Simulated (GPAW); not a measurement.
Two runs for the Nb L₃ edge of atom 1 in Nb2N (P-3m1). Run A: GPAW, LDA, excited-electron core hole (neutral cell), 24-atom cell with 7.3 Å between holes, 3×3×3 k points, dipole transitions, Gaussian full width 1.66 eV up to 4 eV, rising linearly to 3.5 eV at 25 eV. Run B differs in one choice.

Energy from the lowest empty level; intensity scaled to a mean of 1 over the first 20 eV:

```csv
E (eV),A,B
-2.0,0.01,0.01
-1.4,0.06,0.08
-0.8,0.35,0.44
-0.2,1.16,1.43
0.4,2.36,2.74
1.0,3.27,3.57
1.6,3.45,3.75
2.2,3.19,3.50
2.8,2.85,2.78
3.4,2.39,1.93
4.0,1.81,1.30
4.6,1.28,0.90
5.2,0.89,0.66
5.8,0.60,0.57
6.4,0.44,0.53
7.0,0.40,0.51
7.6,0.42,0.48
8.2,0.42,0.42
8.8,0.39,0.37
9.4,0.38,0.38
10.0,0.42,0.45
10.6,0.49,0.55
11.2,0.56,0.61
11.8,0.59,0.63
12.4,0.61,0.61
13.0,0.60,0.58
13.6,0.58,0.55
14.2,0.55,0.52
14.8,0.50,0.49
15.4,0.46,0.45
16.0,0.44,0.43
16.6,0.43,0.42
17.2,0.43,0.44
17.8,0.44,0.46
18.4,0.46,0.48
19.0,0.48,0.49
19.6,0.50,0.51
20.2,0.51,0.52
20.8,0.51,0.52
21.4,0.51,0.52
22.0,0.51,0.52
22.6,0.51,0.51
23.2,0.50,0.50
23.8,0.48,0.49
24.4,0.48,0.48
25.0,0.48,0.49
25.6,0.50,0.51
26.2,0.52,0.53
26.8,0.54,0.54
27.4,0.55,0.54
28.0,0.54,0.52
28.6,0.51,0.49
29.2,0.47,0.45
29.8,0.43,0.42
30.4,0.40,0.39
31.0,0.38,0.38
31.6,0.37,0.39
```

**Question.** What was changed?
a) the size of the supercell
b) the broadening
c) the volume of the cell
d) the plane-wave cutoff

(a): run B changes the supercell atoms from 24 to 6, and the k mesh follows the cell. Against the first run the r.m.s. difference is 13 %. The highest intensity below 24 eV goes from 1.4 eV (3.46) to 1.6 eV (3.75). Other settings could leave a like mark; this is the one that was changed.

Run times and hardware (GPAW, LDA, Nb2N, cutoff 500 eV), all on 4 MPI ranks of Arm Neoverse V2, shared host:

| run | atoms | k-mesh | spectrum's k-mesh | empty bands | core hole | wall time |
| --- | --- | --- | --- | --- | --- | --- |
| SCF | 3 | 9×9×5 | – | – | – | 14 s |
| core-level spectrum | 24 | 3×3×3 | 3×3×3 | 282 | XCH | 16 min |
| core-level spectrum (altered settings) | 6 | 6×6×2 | 6×6×2 | 73 | XCH | 58 s |

[Banner, clock and machine lines of the logs are left out without a mark of their own.]

[Logs are printed without paths, hosts, clocks, repeated set-up lines and the standing remarks that a program may print on its own settings, such as how far it seeks lower states.]

[Hosts, paths, dates, database ids (printed as entryN), source tags and the programs' standing remarks are cut or masked in the printed files.]

[Lists of maxima count a maximum above −3 eV only where it reaches 4 % of the highest in the window and stands out from its surroundings by 2 % of it (1.5 % where it reaches 55 %); shoulders and weaker maxima are passed over, and of the rest the first, up to two pre-edge ones and the few strongest are named.]
